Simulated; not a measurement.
# The antisite Cs_Ca in CsCaF3 (Pm-3m) at charge 0, part 2 of 3

One charge state (0) of a antisite in CsCaF3 (Pm-3m), run in a cell of 60 host atoms with 1 Ca taken out and 1 Cs put in.

Plane-wave PAW DFT, PBEsol; relaxation and single points of a defect supercell.

So far: The starting structure; Geometry, PBEsol.

## 3. Single point on the relaxed structure

Level of this step: plane-wave PAW DFT, PBEsol; single point of a neutral defect supercell on the structure relaxed with PBEsol.

The relaxed structure is kept and the sampling changed to a 2×2×2 shifted mesh. This run also reports how far each state near the gap is spread, and the spin density at the nuclei.

The sampling is now a 2×2×2 shifted mesh.

q0_M1.point/input.yaml reads:

```yaml
crystal:
  checkpoint: "../q0_M1.relax.run"
  host: checkpoint
basis:
  ecutwfc: 420
  xc_grid: 2
hamiltonian:
  xc: pbesol
kpoints:
  mp_grid: { grid: [2, 2, 2], shift: [0.5, 0.5, 0.5] }
magnetization:
  spin_polarized: true
  initial_magnetization: 1
  spin_locking: { lock_magnetization: hard }
scf:
  occupations: { method: fermi_dirac, width: 0.01 }
  max_iter: 60
output:
  forces: true
  eigenvalues: true
  charged_corrections:
    epsilon: 2.41
    static_epsilon: 9.75
    defect_position: [0.666667, 0.416667, 0.25]
  eigenstates: { localisation: true }
  populations: true
  efg: {}
  band_densities: [{ bands: [v1, v1] }, { bands: [c1, c1] }]
  write_density: true
  write_potential: true
  volumetric_format: npy
checkpoint:
  read: "../q0_M1.relax.run"
  write: "../q0_M1.point.run"
  compress: false
  write_wavefunctions: false
  write_every: 100000
```

Started as:

```bash
$ dft run input.yaml --threads 4 --pin off --max-ram 7536MiB --backend cpu --events-out ev --progress --plain --runs-dir out
```

Numbers of over 12 decimals in the logs are rounded to 6 here.

Output:

```text
[...]
crystal.checkpoint: the structure is that of <dir>, a `relax` run, at its step 13: its result, under pbesol at a charge of 0 e; 60 atoms read, 0 with a starting moment; crystal.structure_sha256 for this input is
Cs: output.efg is read without spin–orbit coupling, which moves field gradients at and beside such atoms by some per cent and up to a factor of two; PAW files take it under magnetization.noncollinear and magnetization.spin_orbit
[...]
Crystal: 60 atoms, lattice volume = 1088.937 Å³
Basis set: ecut = 420 eV, 21293 PW (Γ), exchange–correlation on 144×180×128 points (8 copies of the dense FFT grid, shifted against one another)
Bands: 300, of which v1, the nominal top of the filled ones, is band 240 counted from 1 (239 counted from 0)
Symmetry: 1 space group operations
[...]
k-points: 4 of 8 (time reversal used)
[...]
Starting moments: Σ|m| = 1 μB on 60 of 60 sites; this step starts from the density that it was given
[...]
SCF iter  10: F=-121262.433172 eV  HF=-121262.433172 eV  |F-HF|=1.75e-10  |Δ(HF+E_count)|=  3.64e-10  Δρ=3.83e-7 (↑2.85e-7 ↓3.83e-7)  dr2=3.10e-9  dr2_m=2.06e-10  M=1.000 μB ∫|m|=1.088 μB  ethr=2.95e-12  ⟨swp⟩=6.0  Hψ=11508  notcnv=0
SCF 1 converged in 10 iterations: F = -121262.433172 eV  dr2 = 3.10e-9
[...]
SCF converged after 10 iterations
Stability checked in part: among states of this total moment the steps that led to this state did not find it unstable. No probe was made; neither looks for a lower state of another moment (fixed_total_moment; see scf.lower_state_search)
Magnetization: 1.0000 μB (240.0000 up, 239.0000 down)
Absolute magnetization: 1.0861 μB (∫|ρ↑−ρ↓|, with the PAW one-centre terms)
[...]
Per-site moments (μB) at R_I (Å): [(4.606592624147601e-6, 1.282241), (-0.000206362, 1.218978), (-0.000192842, 1.225041), [... 57 left out ...]
Free energy (F): -121262.433172 eV
[...]
Internal energy: -121262.433172 eV  (E = F + TS)
E sigma→0 (E₀):  -121262.433172 eV
Fermi energy:    3.531091 (↑ 6.858184, ↓ 3.530159) eV
[...]
--- Forces (eV/Å), atoms counted from 1 ---
  atom   1  Cs    -0.00317323     0.00124268    -0.00355789
  atom   2  Cs     0.00115777     0.00255879     0.00018718
  [... 3 atoms left out ...]
  atom   6  Cs    -0.00465607    -0.00359998     0.00439973
  [... 2 atoms left out ...]
  atom   9  F      0.01814520    -0.00060326     0.00215342
  [... 1 atom left out ...]
  atom  11  F      0.00203907    -0.00491984    -0.00932689
  [... 3 atoms left out ...]
  atom  15  F     -0.00212990     0.00182846    -0.01524147
  [... 1 atom left out ...]
  atom  17  Cs    -0.00419180     0.00056070     0.00336799
  [... 12 atoms left out ...]
  atom  30  F     -0.00118149     0.00309352     0.01242042
  [... 7 atoms left out ...]
  atom  38  F     -0.01103923     0.00156143     0.00367554
  [... 3 atoms left out ...]
  atom  42  F     -0.00227417     0.00475682    -0.00304471
  [... 3 atoms left out ...]
  atom  46  Cs     0.00260919    -0.00433462     0.00192409
  [... 1 atom left out ...]
  atom  48  Cs    -0.00152843    -0.00326344     0.00456122
  [... 12 atoms left out ...]
  max |Σ_I F_I| component: 1.47e-5 eV/Å
--- PAW observables at the nuclei: V_zz in 10²¹ V/m², potentials from the cell's mean, atoms counted from 1 ---
  [... 10 lines on atoms farther from the defect left out ...]
  atom   6  Cs V_zz =   +63.754657   η = 0.1200   by run symmetry: allowed
            electrostatic potential = -9375.532140 V   contact ρ = 1898018.582354 e/Å³   contact ρ_s (e/Å³): all electrons -0.018008, valence -1.204163
  [... 4 lines on atoms farther from the defect left out ...]
  atom   9  F  V_zz =    +6.895847   η = 0.0316   by run symmetry: allowed
[...]
atom  11  F  V_zz =    +4.773215   η = 0.1033   by run symmetry: allowed
[...]
atom  15  F  V_zz =    +8.814768   η = 0.0655   by run symmetry: allowed
[...]
atom  17  Cs V_zz =    +2.774618   η = 0.6659   by run symmetry: allowed
[...]
atom  30  F  V_zz =    +4.326572   η = 0.0116   by run symmetry: allowed
[...]
atom  38  F  V_zz =    +3.595153   η = 0.0981   by run symmetry: allowed
[...]
atom  42  F  V_zz =    +2.588854   η = 0.2028   by run symmetry: allowed
[...]
atom  46  Cs V_zz =    +3.913124   η = 0.5382   by run symmetry: allowed
[...]
atom  48  Cs V_zz =    +1.429276   η = 0.4615   by run symmetry: allowed
[...]
--- Band table (eV; the first three rows and the last of 8) ---
[...]
[... further k-points left out ...]
--- Löwdin populations: 60 sites ---
  site symbol       q [e]    m [muB]
     0     Cs      8.1097    -0.0000
     1     Cs      8.1053    -0.0003
  [... 3 atoms left out ...]
     5     Cs      7.8548     0.2618
  [... 2 atoms left out ...]
     8      F      7.6713     0.1458
  [... 1 atom left out ...]
    10      F      7.6967     0.1097
  [... 3 atoms left out ...]
    14      F      7.6386     0.1931
  [... 1 atom left out ...]
    16     Cs      8.1076     0.0002
  [... 12 atoms left out ...]
    29      F      7.7030     0.0957
  [... 7 atoms left out ...]
    37      F      7.7138     0.0824
  [... 3 atoms left out ...]
    41      F      7.7283     0.0628
  [... 3 atoms left out ...]
    45     Cs      8.1086    -0.0003
  [... 1 atom left out ...]
    47     Cs      8.1088    -0.0001
  [... 12 atoms left out ...]
  spilling = 0.008160 (of n_electrons = 479.000000)
--- Band densities, each state counted as filled ---
  window                                       electrons  max residual (eV)  cut levels
  bands: [v1, v1]                    1.000000 + 1.000000             6.4e-5           0
  bands: [c1, c1]                    1.000000 + 1.000000             6.9e-5           0
```

Elapsed: 5.7 min, on 4 threads of Arm Neoverse V1, shared host; peak memory 6.1 GiB.

Under PBEsol at a 2×2×2 shifted mesh the largest force component on this structure is 0.02 eV/Å.

From eigenstates.tsv, first k-point; energies on the run's zero. The participation number counts the atoms that a state is spread over, of 60; bands count from 0.

| spin | band | energy (eV) | occupation | participation | largest share on | share |
| --- | --- | --- | --- | --- | --- | --- |
| down | 233 | 2.798 | 1.00 | 20.5 | F42 | 0.15 |
| down | 234 | 2.822 | 1.00 | 9.4 | F38 | 0.28 |
| down | 235 | 2.849 | 1.00 | 10.4 | F38 | 0.20 |
| down | 236 | 2.873 | 1.00 | 12.8 | F42 | 0.15 |
| down | 237 | 3.156 | 1.00 | 8.2 | F38 | 0.21 |
| down | 238 | 3.302 | 1.00 | 6.0 | F42 | 0.24 |
| down | 239 | 3.713 | 0.00 | 6.7 | Cs6 | 0.25 |
| down | 240 | 10.555 | 0.00 | 44.7 | Cs3 | 0.05 |
| down | 241 | 10.961 | 0.00 | 28.9 | Cs31 | 0.08 |
| down | 242 | 11.147 | 0.00 | 31.8 | Cs3 | 0.09 |
| down | 243 | 11.216 | 0.00 | 33.0 | Cs3 | 0.08 |
| up | 234 | 2.786 | 1.00 | 25.5 | F57 | 0.07 |
| up | 235 | 2.807 | 1.00 | 15.5 | F38 | 0.16 |
| up | 236 | 2.842 | 1.00 | 13.0 | F43 | 0.14 |
| up | 237 | 2.963 | 1.00 | 10.9 | F38 | 0.18 |
| up | 238 | 3.120 | 1.00 | 7.4 | F42 | 0.23 |
| up | 239 | 3.297 | 1.00 | 8.0 | Cs6 | 0.22 |
| up | 240 | 10.549 | 0.00 | 43.9 | Cs3 | 0.05 |
| up | 241 | 10.952 | 0.00 | 29.0 | Cs31 | 0.08 |
| up | 242 | 11.143 | 0.00 | 31.3 | Cs3 | 0.09 |
| up | 243 | 11.211 | 0.00 | 33.2 | Cs3 | 0.08 |
| up | 244 | 11.408 | 0.00 | 45.4 | Cs3 | 0.04 |

Under PBEsol at the first k-point of a 2×2×2 shifted mesh, the highest filled state is spin down, spread over 6 of 60 atoms, and the lowest empty one, 0.41 eV above it, is spin down, spread over 7 of 60 atoms.

Valence electrons by atom (Löwdin), nearest atoms first, with the excess over far atoms of the same element, which can also hold differences between inequivalent host sites (the log counts sites from 0):

| atom | distance from the centre (Å) | electrons | excess |
| --- | --- | --- | --- |
| Cs6 | 0.37 | 7.855 | -0.254 |
| F30 | 2.25 | 7.703 | -0.063 |
| F42 | 2.43 | 7.728 | -0.037 |
| F38 | 2.44 | 7.714 | -0.052 |
| F11 | 2.53 | 7.697 | -0.069 |
| F9 | 2.53 | 7.671 | -0.094 |
| F15 | 2.66 | 7.639 | -0.127 |
| Cs48 | 3.79 | 8.109 | 0.000 |

The largest moments in the atoms' spheres: Cs6 0.19, F15 0.19, F9 0.14, F11 0.11, F30 0.09, F38 0.08 μB.

Contact couplings A = (2/3) μ0 ge μB gN μN ρs / (2S h), for each element's most abundant magnetic isotope:

| atom | isotope | distance from the centre (Å) | contact spin density (e/Å³) | A (MHz) |
| --- | --- | --- | --- | --- |
| F15 | 19F | 2.66 | 0.244 | 152.3 |
| F9 | 19F | 2.53 | 0.198 | 123.2 |
| F30 | 19F | 2.25 | 0.118 | 73.8 |
| F11 | 19F | 2.53 | 0.111 | 69.2 |
| F38 | 19F | 2.44 | 0.0802 | 50.0 |
| F42 | 19F | 2.43 | 0.0577 | 36.0 |
| F53 | 19F | 4.80 | 0.0130 | 8.1 |
| Cs33 | 133Cs | 4.04 | -0.0382 | -3.3 |
| Cs18 | 133Cs | 4.02 | -0.0370 | -3.2 |
| F40 | 19F | 6.74 | 0.00473 | 2.9 |

Spin density in the ab plane at fractional z = 0.250, through the centre, with atoms of Ca and Cs and F within 0.45 Å of it.

Values in units of 1e-2 e/Å³, 13 rows by 16 columns, each cell a mean:
```
 0.0  0.0  0.2  0.5  0.0  0.0  0.0  0.0  0.0  0.0  0.0  0.0  0.0  0.0  0.0  0.0
 0.0  0.1  0.5  0.0  0.0  0.0  0.0  0.0  0.0  0.0  0.0  0.0  0.0  0.0  0.0  0.0
 0.1  0.0  0.0  0.0  0.0  0.0  0.0  0.0  0.0  0.0  0.0  0.0  0.0  0.0  0.0  0.0
 0.1  0.0  0.1  0.0  0.0  0.0  0.0  0.0  0.0  0.0  0.0  0.0  0.0  0.0  0.1  0.1
 0.0  0.0  0.3  0.2  0.0  0.0  0.0  0.0  0.0  0.0  0.0  0.0  0.1  3.6  3.2  0.2
 0.0  0.0  0.0  0.0  0.1  0.1  0.2  1.5  0.5  0.1  0.0  0.0  2.0  5.1  0.6  0.0
 0.0  0.0  0.0  0.0  0.0  0.0  1.0  8.1  9.2  0.3  1.0  0.5 -0.1  0.0  0.0  0.0
 0.0  0.0  0.2  0.1  0.0  0.0  0.0  0.1  0.0  0.2  1.3  3.3  1.1  0.0  0.0  0.0
 0.0  0.0  0.0  0.0  0.0  0.0  0.0  0.0 -0.1  1.2  7.8  5.6  2.3  7.5  1.4  0.2
 0.2  0.1  0.0  0.0  0.0  0.0  0.0  0.3  2.9  0.3  0.2  0.0  1.0  1.8  1.3  0.1
 0.1  0.1  0.6  0.4  0.0  0.0  0.2  0.6  0.3  0.0  0.0  0.0  0.0  0.0  0.0  0.0
 0.0  0.0  0.1  0.1  0.0  0.1  0.1  0.0  0.0  0.0  0.0  0.0  0.0  0.1  0.0  0.0
 0.0  0.0  0.0  0.0  0.1  0.1  0.0  0.0  0.0  0.0  0.0  0.0  0.0  0.1  0.0  0.0
```
Columns run along a (10.0 Å), rows up along b (12.7 Å). Atoms in or near the plane, at fractional coordinates: Ca at (0.01, 0.24), Ca at (0.33, 0.08), Cs at (0.67, 0.40), F at (0.18, 0.17), F at (0.50, 0.99), F at (0.84, 0.31), F at (0.16, 0.42), F at (0.84, 0.08), Ca at (0.00, 0.76), Ca at (0.33, 0.59), Ca at (0.67, 0.92), F at (0.16, 0.67), F at (0.48, 0.51), F at (0.84, 0.84) and more.

Valence density in the ab plane at fractional z = 0.250, through the centre, with atoms of Ca and Cs and F within 0.45 Å of it. It is the smooth field of the valence electrons, not physical close to the nuclei.

Ten even steps from '_' (0 e/Å³) to '@' (11 e/Å³), each cell a mean:
```
________......__________..****::____..::..______________
______::##%%::____________________::++++--______________
______::**==______________________--==--..____..::______
____________________________________________==@@##..____
::::________________________....____________--++::____..
++==..__________________..**@@==____________________..==
--..____..::____________..++==..____________________..--
______--%%%%::__________________________________________
______::++--____..::::______________________..----..____
______________..==++==..____________________==@@**..____
______________..--==::____..::..____________..::..______
________________________--@@%%::________________________
________....____________::==::__________________________
______--%%##..__________________________..______________
______--**--______________________..____________________
______________________________________________::::______
....________________________________________::++--..____
++==..______________________..______________....______--
++--..____....____________::::..____________________..==
..____..**@@--________________________________________..
______..++++..____....__________________________..______
________________--++==..____________________::%%##::____
______________..==++--..____....____________--##==______
________________....____..++%%==________________________
```
Columns run along a (10.0 Å), rows up along b (12.7 Å). Atoms in or near the plane, at fractional coordinates: Ca at (0.01, 0.24), Ca at (0.33, 0.08), Cs at (0.67, 0.40), F at (0.18, 0.17), F at (0.50, 0.99), F at (0.84, 0.31), F at (0.16, 0.42), F at (0.84, 0.08), Ca at (0.00, 0.76), Ca at (0.33, 0.59), Ca at (0.67, 0.92), F at (0.16, 0.67), F at (0.48, 0.51), F at (0.84, 0.84) and more.

Electrostatic potential energy in the ab plane at fractional z = 0.250, through the centre, with atoms of Ca and Cs and F within 0.45 Å of it. With pseudopotentials it is smooth inside the atoms' cores, unlike the true potential.

Values in eV, 13 rows by 16 columns, each cell a mean:
```
 10   8 -13 -14   7   8   9 -12 -11  -2 -28 -30  -2   9  11  10
  7   2 -17  -3  10  10  10  10   7 -10 -32 -18  -1 -18  -4   9
-30 -11   7  10  10  10  10   0 -13   4   6   8  -2 -17  -1 -15
-30  -4  -6  -4  10   9   8 -18 -17   8  10  10  11   9  -1 -31
  7   2 -26 -11  -4 -20 -10   6  10  10  10  10   7 -12  -5   5
 10  10   9   2 -30 -39 -14   0  -1  10  10  10  -2 -21   1  10
 10  10   5   2   1   2   4 -28 -19   7   0  -4   3   9  10  10
 10   1 -32 -15  10  10  10   9   7  -9 -16 -17  -6   8  10  10
  0   2   3   9  10  10  10  10   6  -7 -12  -6   2 -16  -2   6
-41 -19   5   9  10  10  10   3  -3   8   8  10   5  -6   1 -25
-17   0 -21 -25   6   5   5   0   2  10  10  10  11   9   3 -16
  9   9  -5  -1 -13 -35 -22   4  10  11  10  10   3 -23 -10   8
 10  10  10   4 -20 -28  -6  -8 -19   5   7   6  -1 -12   5  10
```
Columns run along a (10.0 Å; values clipped at the 3rd and 97th percentile), rows up along b (12.7 Å). Atoms in or near the plane, at fractional coordinates: Ca at (0.01, 0.24), Ca at (0.33, 0.08), Cs at (0.67, 0.40), F at (0.18, 0.17), F at (0.50, 0.99), F at (0.84, 0.31), F at (0.16, 0.42), F at (0.84, 0.08), Ca at (0.00, 0.76), Ca at (0.33, 0.59), Ca at (0.67, 0.92), F at (0.16, 0.67), F at (0.48, 0.51), F at (0.84, 0.84) and more.

(Continued in part 3 of 3.)

[Logs are printed without paths, hosts, clocks, repeated set-up lines and the standing remarks that a program may print on its own settings, such as how far it seeks lower states.]

[Hosts, paths, dates, database ids (printed as entryN), source tags and the programs' standing remarks are cut or masked in the printed files.]

[A defect's name tells the site on which it was built; relaxed atoms can leave that site.]

[For some hosts the program warned that the k-mesh of the response run may be too coarse for force constants and the static dielectric constant; such warnings are not shown here.]
